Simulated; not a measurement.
# What goes wrong in a band-gap calculation: AlN (P6_3mc)

How do typical input mistakes show in the output? The test case is AlN (P6_3mc).

Program: an electronic-structure code. Level of theory: DFT, PBE, plane waves, PAW. Results are calculated unless marked as measured.

The database entry behind the starting cell differs from later determinations by our own check (inner coordinate u about 0.002 short), so it need not match the best structure at ambient conditions.

## Step 1: The starting structure

It takes space group P6_3mc (No. 186, hexagonal). Conventional cell: a = 3.113 Å, b = 3.113 Å, c = 4.981 Å, α = 90.00°, β = 90.00°, γ = 120.00°. Nearest to Al lie 4 N at 1.89 Å. Nearest to N lie 4 Al at 1.89 Å. Farther neighbours and most contacts between anions are not listed.

The cell and positions come from the Crystallography Open Database and are kept as given unless a step says otherwise. The default PAW set here is soft_2. Its files were made with PBE.

## Step 2: The sound run: PBE bands

Levels along a band path, at the cheap level, show where the edges lie and whether the meshes to come will hold them.

Input file input.yaml:

```yaml
crystal:
  lattice:
    - [3.113, 0.0, 0.0]
    - [-1.5565, 2.695937082, 0.0]
    - [0.0, 0.0, 4.981]
  atoms:
    - { symbol: Al, position: [0.3333333333, 0.6666666667, 0.0] }
    - { symbol: Al, position: [0.6666666667, 0.3333333333, 0.5] }
    - { symbol: "N", position: [0.3333333333, 0.6666666667, 0.38] }
    - { symbol: "N", position: [0.6666666667, 0.3333333333, 0.88] }
kpoints:
  mp_grid: { grid: [12, 12, 6] }
  band_path:
    path:
      - [[0.0, 0.0, 0.0], [0.5, 0.0, 0.0], [0.33333333, 0.33333333, 0.0], [0.0, 0.0, 0.0], [0.0, 0.0, 0.5], [0.5, 0.0, 0.5], [0.33333333, 0.33333333, 0.5], [0.0, 0.0, 0.5]]
      - [[0.5, 0.0, 0.5], [0.5, 0.0, 0.0]]
      - [[0.33333333, 0.33333333, 0.5], [0.33333333, 0.33333333, 0.0]]
    npoints: 10
hamiltonian:
  xc: pbe
scf:
  occupations: { method: fermi_dirac, width: 0.02 }
  n_extra_bands: 5
output:
  eigenvalues: true
  write_density: true
  write_potential: true
  elf: true
  volumetric_format: npy
```

On the command line:

```bash
$ dft run input.yaml --threads 2 --pin off --max-ram 92160MiB --backend cuda --events-out ev --progress --plain --runs-dir out --devices 1 --max-vram 13GiB  # rebuilt from the run's record
```

Numbers of over 12 decimals in the logs are rounded to 6 here.

Output:

```text
scf.n_extra_bands = 5 over 8 filled bands (N_el = 16.0): the run solves 13 bands
GPUs: using 1 of 1 available (devices: 1).
Engine: dft, x86_64-unknown-linux-gnu
Pseudopotentials: kind: paw
Pseudopotential: Al, paw, valence charge 3, recommended cutoff 420 eV (normal), Al.paw
Pseudopotential: N, paw, valence charge 5, recommended cutoff 420 eV (normal), N.paw
Functional definition: PBE
  parameter kappa = 0.804
  parameter beta = 0.066725
  exchange = pbe_x(kappa = kappa, mu = beta*pi^2/3)
  correlation = pbe_c(beta = beta)
device memory: the entry about to start is reckoned to put 1.3 GiB on a device that reports 52.4 GiB free (of which the cap on the GPU budget leaves the run 13.0 GiB)
GPU FFT provider: cuFFT
GPU libraries: cuBLAS 13.8.2, cuFFT 12.4.0, cuSOLVER 12.3.4
Crystal: 4 atoms, lattice volume = 41.803 Å³
Basis set: ecut = 420 eV, 809 PW (Γ)
Bands: 13, of which v1, the nominal top of the filled ones, is band 8 counted from 1 (7 counted from 0)
Symmetry: 12 space group operations
Space group: P63mc (ITA 186), of the structure as read, at distance tolerance 3.5e-5 Å
k-points: 76 of 864 (time reversal used)
Non-local potential: Al, projectors of the file, l = 0: 2, l = 1: 2, l = 2: 1
Non-local potential: N, projectors of the file, l = 0: 2, l = 1: 2, l = 2: 1
PAW form: soft (Blöchl's): semilocal exchange-correlation on the pseudo side does not see the compensation charge
PAW one-centre angular grid: Al, 110 points (default); XC on 64 Gauss nodes
PAW one-centre angular grid: N, 110 points (default); XC on 64 Gauss nodes
Initial density: superposition of atomic densities (neutral atoms: chi_scale 0, normalization atom), corrected by the library's trained network
Initial wavefunctions: pseudopotential atomic-orbital guess
GPU buffer pool allocated for 20736 grid points (all kernels)
GPU transforms: local potential and band sums: pruned to the plane-wave sphere, on 24×24×36
Functional: x = pbe(κ = 0.804, μ = 0.219515), c = pbe(β = 0.066725)
SCF iter   1: F=—  HF=-1848.497558 eV  |F-HF|=—  |Δ(HF+E_count)|=         —  Δρ=8.35e-4  dr2=1.45e-4  ethr=1.77e-3  ⟨swp⟩=6.2  Hψ=6565  notcnv=0
preconditioner: auto → none  [insulator: Δε(μ)=4.209 eV  Ē_g=13.790 eV  σ=0.020 eV  W_gap=1.00  n_scr=2 (ndim 8)  ℏωp=23.0 eV  f_vac=0.000  D(μ)=0.00/eV (n_scr^D=0)  ε∞_Penn≈3.8]
SCF iter   2: F=—  HF=-1848.497864 eV  |F-HF|=—  |Δ(HF+E_count)|=   3.06e-4  Δρ=4.00e-4  dr2=2.18e-5  ethr=9.03e-7  ⟨swp⟩=2.3  Hψ=2230  notcnv=0
SCF iter   3: F=—  HF=-1848.497946 eV  |F-HF|=—  |Δ(HF+E_count)|=   8.15e-5  Δρ=6.19e-5  dr2=5.72e-7  ethr=1.36e-7  ⟨swp⟩=2.4  Hψ=1521  notcnv=0  defer=2
iter 4 did not close the SCF: its close was put off for the readings that it lacked (scf_convergence_deferred on its scf_iter line)
SCF iter   4: F=-1848.497948 eV  HF=-1848.497948 eV  |F-HF|=9.37e-9  |Δ(HF+E_count)|=   1.92e-6  Δρ=7.86e-6  dr2=1.07e-8  ethr=3.57e-9  ⟨swp⟩=2.1  Hψ=1507  notcnv=0  defer=2
iter 5 did not close the SCF: its close was put off for the readings that it lacked (scf_convergence_deferred on its scf_iter line)
SCF iter   5: F=-1848.497948 eV  HF=-1848.497948 eV  |F-HF|=8.75e-11  |Δ(HF+E_count)|=   1.10e-8  Δρ=7.98e-7  dr2=1.63e-10  ethr=6.67e-11  ⟨swp⟩=2.4  Hψ=1500  notcnv=0  defer=2
SCF iter   6: F=-1848.497948 eV  HF=-1848.497948 eV  |F-HF|=2.50e-12  |Δ(HF+E_count)|=  2.91e-11  Δρ=1.13e-7  dr2=3.05e-12  ethr=1.02e-12  ⟨swp⟩=3.7  Hψ=4593  notcnv=0
SCF 1 converged in 6 iterations: F = -1848.497948 eV  dr2 = 3.05e-12
[...]
device memory: the entry about to start is reckoned to put 0.8 GiB on a device that reports 52.4 GiB free (of which the cap on the GPU budget leaves the run 13.0 GiB)
NSCF: frozen V_eff on 93 k-points, pencils in batches of 32, up to order 60
SCF converged after 6 iterations
Free energy (F): -1848.497948 eV
Harris-Foulkes:  -1848.497948 eV  (|F-HF|=2.50e-12)
Internal energy: -1848.497948 eV  (E = F + TS)
E sigma→0 (E₀):  -1848.497948 eV
Fermi energy:    9.232518 eV
--- Per-component energies (eV) ---
  E_band       = 30.374395
  E_kinetic    = 318.954378
  E_local      = -448.269756  (includes V_loc(G=0)·N_el)
  E_nonlocal   = 110.843141
  E_hartree    = 155.685344
  E_xc         = -203.726508
  E_vxc        = -215.996376  (∫ρ·V_xc dr)
  E_paw        = -1190.321472  (= ΣΔE_a)
  E_vpaw       = -46.527868  (= ΣTr[D̂ρ^β])
  E_aug_tail   = 0.000194  (compensation charges beyond the density's cutoff)
  E_ewald      = -591.663270
  E_smearing   = -0.000000  (= −TS)
  E_closure    = -0.000000  (closes the sum)
  Σ components = -1848.497948   (vs F -1848.497948, Δ=0.00e0)
--- Band table (eV; the first three rows and the last of 76) ---
  k-point 0: bands = [... 4 lower, 6.2905, 6.9399, 6.9399, 7.1194, 11.3323, 13.7884, 17.7301, 18.2932, ... 1 higher]
  k-point 1: bands = [... 4 lower, 6.3319, 6.5209, 6.8938, 6.8938, 11.8238, 13.8548, 17.5576, 18.2601, ... 1 higher]
  k-point 2: bands = [... 4 lower, 6.4457, 6.4457, 6.7701, 6.7701, 12.7746, 13.9123, 17.2871, 18.3045, ... 1 higher]
  k-point 75: bands = [... 4 lower, 3.3008, 3.3008, 6.3416, 6.3416, 14.5522, 14.5522, 14.9884, 14.9884, ... 1 higher]
```

Elapsed: 2.8 s, on 1 × NVIDIA H100 80GB HBM3 (shared by 6 runs) with 2 threads of AMD EPYC 7R13 (Zen 3), shared host; peak memory 0.89 GiB; 3.5 s of CPU time.

In the SCF lines HF is the Harris–Foulkes energy and dr2 the Hartree energy of the density residual, in eV; the loop may stop once dr2 is under the threshold and the program's other checks hold. Hψ counts applications of the Hamiltonian.

This step gave:

```yaml
filled_bands: 8
gap: 4.213 eV
valence_top_at: Γ
conduction_bottom_at: Γ
least_direct_gap: 4.213 eV
```

The gap is direct, at Γ.

## Step 3: Faulty input 1

input.yaml, the sections that differ from step 2:

```yaml
kpoints:
  mp_grid: { grid: [12, 12, 6] }
  band_path:
    path:
      - [0.0, 0.0, 0.0]
      - [0.5, 0.0, 0.0]
      - [0.33333333, 0.33333333, 0.0]
      - [0.0, 0.0, 0.5]
      - [0.5, 0.0, 0.5]
      - [0.33333333, 0.33333333, 0.5]
    npoints: 1
scf:
  occupations: { method: fixed }
  n_extra_bands: 5
  max_iter: 3
output:
  eigenvalues: true
# crystal, hamiltonian: as in step 2
```

Output:

```text
scf.n_extra_bands = 5 over 8 filled bands (N_el = 16.0): the run solves 13 bands
GPUs: using 1 of 1 available (devices: 1).
Engine: dft, x86_64-unknown-linux-gnu
Pseudopotentials: kind: paw
Pseudopotential: Al, paw, valence charge 3, recommended cutoff 420 eV (normal), Al.paw
Pseudopotential: N, paw, valence charge 5, recommended cutoff 420 eV (normal), N.paw
Functional definition: PBE
  parameter kappa = 0.804
  parameter beta = 0.066725
  exchange = pbe_x(kappa = kappa, mu = beta*pi^2/3)
  correlation = pbe_c(beta = beta)
device memory: the entry about to start is reckoned to put 1.3 GiB on a device that reports 57.5 GiB free (of which the cap on the GPU budget leaves the run 13.0 GiB)
GPU FFT provider: cuFFT
GPU libraries: cuBLAS 13.8.2, cuFFT 12.4.0, cuSOLVER 12.3.4
Crystal: 4 atoms, lattice volume = 41.803 Å³
Basis set: ecut = 420 eV, 809 PW (Γ)
Bands: 13, of which v1, the nominal top of the filled ones, is band 8 counted from 1 (7 counted from 0)
Symmetry: 12 space group operations
Space group: P63mc (ITA 186), of the structure as read, at distance tolerance 3.5e-5 Å
k-points: 76 of 864 (time reversal used)
Non-local potential: Al, projectors of the file, l = 0: 2, l = 1: 2, l = 2: 1
Non-local potential: N, projectors of the file, l = 0: 2, l = 1: 2, l = 2: 1
PAW form: soft (Blöchl's): semilocal exchange-correlation on the pseudo side does not see the compensation charge
PAW one-centre angular grid: Al, 110 points (default); XC on 64 Gauss nodes
PAW one-centre angular grid: N, 110 points (default); XC on 64 Gauss nodes
Initial density: superposition of atomic densities (neutral atoms: chi_scale 0, normalization atom), corrected by the library's trained network
Initial wavefunctions: pseudopotential atomic-orbital guess
GPU buffer pool allocated for 20736 grid points (all kernels)
GPU transforms: local potential and band sums: pruned to the plane-wave sphere, on 24×24×36
Functional: x = pbe(κ = 0.804, μ = 0.219515), c = pbe(β = 0.066725)
SCF iter   1: F=—  HF=-1848.497665 eV  |F-HF|=—  |Δ(HF+E_count)|=         —  Δρ=8.35e-4  dr2=1.43e-4  ethr=1.77e-3  ⟨swp⟩=6.8  Hψ=12782  notcnv=0
preconditioner: auto → none  [insulator: Δε(μ)=4.209 eV  Ē_g=13.790 eV  n_scr=2 (ndim 8)  ℏωp=23.0 eV  f_vac=0.000  ε∞_Penn≈3.8]
SCF iter   2: F=—  HF=-1848.497867 eV  |F-HF|=—  |Δ(HF+E_count)|=   2.02e-4  Δρ=4.42e-4  dr2=2.54e-5  ethr=8.96e-7  ⟨swp⟩=3.0  Hψ=5600  notcnv=0
SCF iter   3: F=—  HF=-1848.497929 eV  |F-HF|=—  |Δ(HF+E_count)|=   6.19e-5  Δρ=1.94e-4  dr2=6.08e-6  ethr=1.59e-7  ⟨swp⟩=3.0  Hψ=4325  notcnv=0
Error: did not converge after 3 iterations: dr2 = 6.08e-6 (threshold 1.00e-7), under the density mixer `msr1`, which `scf.mixing.algorithm: auto` chose by the deck's other keys (type `scf.mixing.algorithm: msr1` to keep it); at k-index 0, counted from 0 in this SCF's own list of k-points, the highest band that the last eigensolve's fill by count filled, 7.121027 eV, and the lowest that it left empty, 11.333360 eV, la [...]
```

Run time: 3.3 s. Hardware: 1 × NVIDIA H100 80GB HBM3 (shared by 6 runs) with 2 threads; peak memory 0.83 GiB.

Question: What is the fault?

The run stopped without converging, so none of its numbers is a property of the system.

The program's message: “Error: did not converge after 3 iterations: dr2 = 6.08e-6 (threshold 1.00e-7), under the density mixer `msr1`, which `scf.mixing.algorithm: auto` chose by the deck's other keys (type `scf.mixing.algor …”

The fault: too few SCF iterations. The loop ends before the density is self-consistent.

## Step 4: Faulty input 2

input.yaml, the sections that differ from step 3:

```yaml
kpoints:
  mp_grid: { grid: [1, 1, 1] }
scf:
  occupations: { method: fermi_dirac, width: 0.02 }
  n_extra_bands: 5
# crystal, hamiltonian, output: as in step 3
```

Output:

```text
[...]
GPUs: using 1 of 1 available (devices: 1).
[...]
GPU FFT provider: cuFFT
GPU libraries: cuBLAS 13.8.2, cuFFT 12.4.0, cuSOLVER 12.3.4
Crystal: 4 atoms, lattice volume = 41.803 Å³
Basis set: ecut = 420 eV, 809 PW (Γ)
Bands: 13, of which v1, the nominal top of the filled ones, is band 8 counted from 1 (7 counted from 0)
Symmetry: 12 space group operations
[...]
k-points: 1
[...]
GPU buffer pool allocated for 20736 grid points (all kernels)
[...]
SCF iter   1: F=—  HF=-1837.212652 eV  |F-HF|=—  |Δ(HF+E_count)|=         —  Δρ=9.23e-2  dr2=3.19e0  ethr=1.77e-3  ⟨swp⟩=6.0  Hψ=87  notcnv=0
[...]
SCF iter   7: F=-1836.331000 eV  HF=-1836.331000 eV  |F-HF|=7.93e-9  |Δ(HF+E_count)|=   5.26e-8  Δρ=5.17e-6  dr2=4.29e-9  ethr=6.25e-10  ⟨swp⟩=8.0  Hψ=61  notcnv=0
SCF 1 converged in 7 iterations: F = -1836.331000 eV  dr2 = 4.29e-9
[...]
SCF converged after 7 iterations
Free energy (F): -1836.331000 eV
[...]
Internal energy: -1836.331000 eV  (E = F + TS)
E sigma→0 (E₀):  -1836.331000 eV
Fermi energy:    10.340280 eV
[...]
--- Band table (eV) ---
  k-point 0: bands = [... 4 lower, 7.5993, 8.3630, 8.3630, 8.4362, 12.2434, 14.4538, 18.6387, 18.6387, ... 1 higher]
```

Wall time 3.1 s (1 × NVIDIA H100 80GB HBM3 (shared by 6 runs) with 2 threads); peak memory 0.83 GiB.

It printed:

```
Fermi energy     : 10.34 eV
gap              : 3.807 eV
least direct gap : 3.807 eV
```

Q: What is the fault?

The run ended normally, though the input holds a fault or crude settings.

The fault: gap read at the zone centre alone. One k point gives a poor density, and only the levels at Γ. The gap by band count reads 3.81 eV against 4.21 eV.

## Step 5: Faulty input 3

Changes to input.yaml since step 4:

```diff
@@ -11,3 +11,3 @@
 kpoints:
-  mp_grid: { grid: [1, 1, 1] }
+  mp_grid: { grid: [3, 3, 3] }
 hamiltonian:
```

Output:

```text
[...]
GPUs: using 1 of 1 available (devices: 1).
[...]
GPU FFT provider: cuFFT
GPU libraries: cuBLAS 13.8.2, cuFFT 12.4.0, cuSOLVER 12.3.4
Crystal: 4 atoms, lattice volume = 41.803 Å³
Basis set: ecut = 420 eV, 809 PW (Γ)
Bands: 13, of which v1, the nominal top of the filled ones, is band 8 counted from 1 (7 counted from 0)
Symmetry: 12 space group operations
[...]
k-points: 6 of 27 (time reversal used)
[...]
GPU buffer pool allocated for 20736 grid points (all kernels)
[...]
SCF iter   1: F=—  HF=-1848.312585 eV  |F-HF|=—  |Δ(HF+E_count)|=         —  Δρ=3.67e-3  dr2=5.17e-3  ethr=1.77e-3  ⟨swp⟩=6.2  Hψ=516  notcnv=0
[...]
SCF iter   6: F=-1848.311723 eV  HF=-1848.311723 eV  |F-HF|=1.50e-11  |Δ(HF+E_count)|=  7.37e-10  Δρ=4.18e-7  dr2=3.05e-11  ethr=6.84e-12  ⟨swp⟩=4.3  Hψ=311  notcnv=0
SCF 1 converged in 6 iterations: F = -1848.311723 eV  dr2 = 3.05e-11
[...]
SCF converged after 6 iterations
Free energy (F): -1848.311723 eV
[...]
Internal energy: -1848.311723 eV  (E = F + TS)
E sigma→0 (E₀):  -1848.311723 eV
Fermi energy:    9.274142 eV
[...]
--- Band table (eV; the first three rows and the last of 6) ---
  k-point 0: bands = [... 4 lower, 6.3470, 7.0005, 7.0005, 7.1775, 11.3708, 13.8109, 17.7774, 18.3022, ... 1 higher]
  k-point 1: bands = [... 4 lower, 6.5031, 6.5031, 6.8297, 6.8297, 12.8172, 13.9425, 17.3227, 18.3172, ... 1 higher]
  k-point 2: bands = [... 4 lower, 3.8781, 5.3605, 6.3076, 6.6618, 13.4001, 13.8550, 15.1211, 17.4929, ... 1 higher]
  k-point 5: bands = [... 4 lower, 2.8240, 3.9572, 6.0623, 6.0623, 13.5670, 15.2214, 15.4065, 15.4065, ... 1 higher]
```

Wall time 4.5 s (1 × NVIDIA H100 80GB HBM3 (shared by 6 runs) with 2 threads); peak memory 0.85 GiB; 2.1 s of CPU time.

It printed:

```
Fermi energy     : 9.274 eV
gap              : 4.193 eV
least direct gap : 4.193 eV
```

What is the fault?

The run ended normally, though the input holds a fault or crude settings.

The fault: gap read off a coarse mesh, no band path. The gap is then the least over a few points, which may miss the edges; the density is rough too. The gap by band count reads 4.19 eV against 4.21 eV.

## Step 6: Faulty input 4

Changes to input.yaml since step 5:

```diff
@@ -11,7 +11,7 @@
 kpoints:
-  mp_grid: { grid: [3, 3, 3] }
+  mp_grid: { grid: [12, 12, 6] }
 hamiltonian:
-  xc: pbe
+  xc: hse
 scf:
-  occupations: { method: fermi_dirac, width: 0.02 }
+  occupations: { method: fixed }
   n_extra_bands: 5
```

Output:

```text
Error: YAML parse error: error: line 14 column 7: hamiltonian.xc: unknown variant `hse`, expected one of `lda`, `lda-pw`, `pw92`, `pbe`, `pbesol`, `rpbe`, `revpbe`, `blyp`, `pbe0`, `revpbe0`, `b3lyp`, `b3lyp5`, `hse06`, `wpbeh`, `hiss`, `lc_wpbe`, `cam_b3lyp`, `hf`, `r2scan`, `r2scanh`, `r2scan0`, `r2scan50`
  --> <input>:14:7
   |
12 |   mp_grid: { grid: [12, 12, 6] }
13 | hamiltonian:
14 |   xc: hse
   |       ^ hamiltonian.xc: unknown variant `hse`, expected one of `lda`, `lda-pw`, `pw92`, `pbe`, `pbesol`, `rpbe`, `revpbe`, `blyp`, `pbe0`, `revpbe0`, `b3lyp`, `b3lyp5`, `hse06`, `wpbeh`, `hiss`, `lc_wpbe`, `cam_b3lyp`, `hf`, `r2scan`, `r2scanh`, `r2scan0`, `r2scan50`
15 | scf:
16 |   occupations: { method: fixed }
   |
```

Elapsed: 0.03 s, on 2 threads; peak memory 0.027 GiB.

What is the fault?

The run ended with an error.

The program's message: “Error: YAML parse error: error: line 14 column 7: hamiltonian.xc: unknown variant `hse`, expected one of `lda`, `lda-pw`, `pw92`, `pbe`, `pbesol`, `rpbe`, `revpbe`, `blyp`, `pbe0`, `revpbe0`, `b3lyp`, …”

The fault: a key or word of another program. The word belongs to another program; here the wavefunction cutoff is basis.ecutwfc, the mesh kpoints.mp_grid and the screened hybrid hse06.

## Step 7: What came out

| Property | Result |
| --- | --- |
| sound run | gap 4.21 eV |
| too few SCF iterations | not converged |
| gap read at the zone centre alone | converged, gap 3.81 eV |
| gap read off a coarse mesh, no band path | converged, gap 4.19 eV |
| a key or word of another program | refused |

**Reading.** 2 of the 4 faulty inputs ran to the end and printed a gap: a normal exit is no proof of a sound input, and warnings, forces and pressure in the log are worth a look. One did no harm to the gap here: gap read off a coarse mesh, no band path.

[Paths, hosts, dates, memory and timing lines, banners, echoed tables and standing remarks are left out of the program output.]

[Logs are printed without paths, hosts, clocks, repeated set-up lines and the standing remarks that a program may print on its own settings, such as how far it seeks lower states.]

[Runs of the session that timed out or met a known fault of the program may be left out.]

[Cells called generated may have been cut or substituted from an entry of the Crystallography Open Database or the Materials Project.]

[Hosts, paths, dates, database ids (printed as entryN), source tags and the programs' standing remarks are cut or masked in the printed files.]
